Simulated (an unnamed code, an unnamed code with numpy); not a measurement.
## Al2O3: Seebeck coefficient, 600 K against p-type doping, fitted and tested on a withheld row

System: Al2O3, 2 Al and 3 O in the cell, space group R3m. Cell as run: a = 6.030, b = 6.030, c = 6.030 Å, angles 29.0, 29.0, 29.0°, 5 atoms. From the study “Band extrema and thermoelectric coefficients of Al2O3”.

Method: DFT PBEsol, scalar-relativistic, plane waves, PAW; PAW set soft_1 (unnamed code). Settings shared by all rows: cutoff 600 eV. Semilocal functionals usually give gaps that are too small, and light masses that are too light along with them.

Boltzmann transport in rigid bands with a constant relaxation time, without phonon drag. Mean of the diagonal.

Computed values, one withheld:

```csv
p-type doping (cm⁻³),"Seebeck coefficient, 600 K (μV/K)"
1.000e17,?
1.000e18,598.9
3.000e18,504.5
1.000e19,401.7
3.000e19,309.7
1.000e20,214.7
3.000e20,140.5
1.000e21,85.2
```

**Question.** Choose a law, fit it, and give the withheld Seebeck coefficient, 600 K (p-type doping = 1.000e17 cm⁻³).

**Law.** For a non-degenerate semiconductor the Seebeck coefficient moves by (k/e) ln 10 = 198 μV/K for each decade of carriers, a straight line in log10 n. Only rows with |S| over 200 μV/K (a picked bound, near the onset of degeneracy) and past any maximum of |S| are used. In symbols, S = c0 + c1 log10 n, with Seebeck coefficient, 600 K in μV/K.

**Fit.** Least squares on 5 rows: the means are 18.9908 for log10 n and 405.9 for the value; the sums about the means are Sxx = 2.50063 and Sxy = -481.655. So c1 = Sxy/Sxx = -192.613 and c0 = 405.9 − c1 × 18.9908 = 4063.78.

| p-type doping (cm⁻³) | log10 n | computed | fit | computed − fit |
| --- | --- | --- | --- | --- |
| 1.000e18 | 18 | 598.9 | 596.75 | 2.15 |
| 3.000e18 | 18.477 | 504.5 | 504.87 | -0.37 |
| 1.000e19 | 19 | 401.7 | 404.13 | -2.43 |
| 3.000e19 | 19.477 | 309.7 | 312.26 | -2.56 |
| 1.000e20 | 20 | 214.7 | 211.52 | 3.18 |

The slope is -193 μV/K a decade, 97 % of the non-degenerate 198.

**Prediction.** At p-type doping = 1.000e17 cm⁻³, log10 n = 17, so the law predicts 789.36 μV/K. The computed value is 797.2 μV/K, 7.84 above the prediction (1.0 % of it). The row lies beyond the fitted rows, so this is an extrapolation. The miss is 3.4 times the rms residual of the fit, 2.34.

Wall times in the study that this comes from, which may hold more runs than are used here (unnamed code, PBEsol, Al2O3, 5 atoms, k-mesh 9×9×9, cutoff 600 eV), all on 4 threads of Arm Neoverse V2, shared host:

| run | dense mesh | runs | wall time |
| --- | --- | --- | --- |
| SCF | – | 1 | 2.2 s |
| cell relaxation | – | 2 | 10 to 12 s each |
| SCF, dense-mesh levels and bands, from a saved state | 12×12×12 | 1 | 7.6 s |
| SCF and states at listed k-points, from a saved state | – | 3 | 3.2 to 6.4 s each |

Each time is that of one step. Some steps read the files of earlier runs, which need not all be listed here.

[Launcher and loader lines and one remark on files are left out of these logs.]

[Logs are printed without paths, hosts, clocks, repeated set-up lines and the standing remarks that a program may print on its own settings, such as how far it seeks lower states.]

[Hosts, paths, dates, database ids (printed as entryN), source tags and the programs' standing remarks are cut or masked in the printed files.]
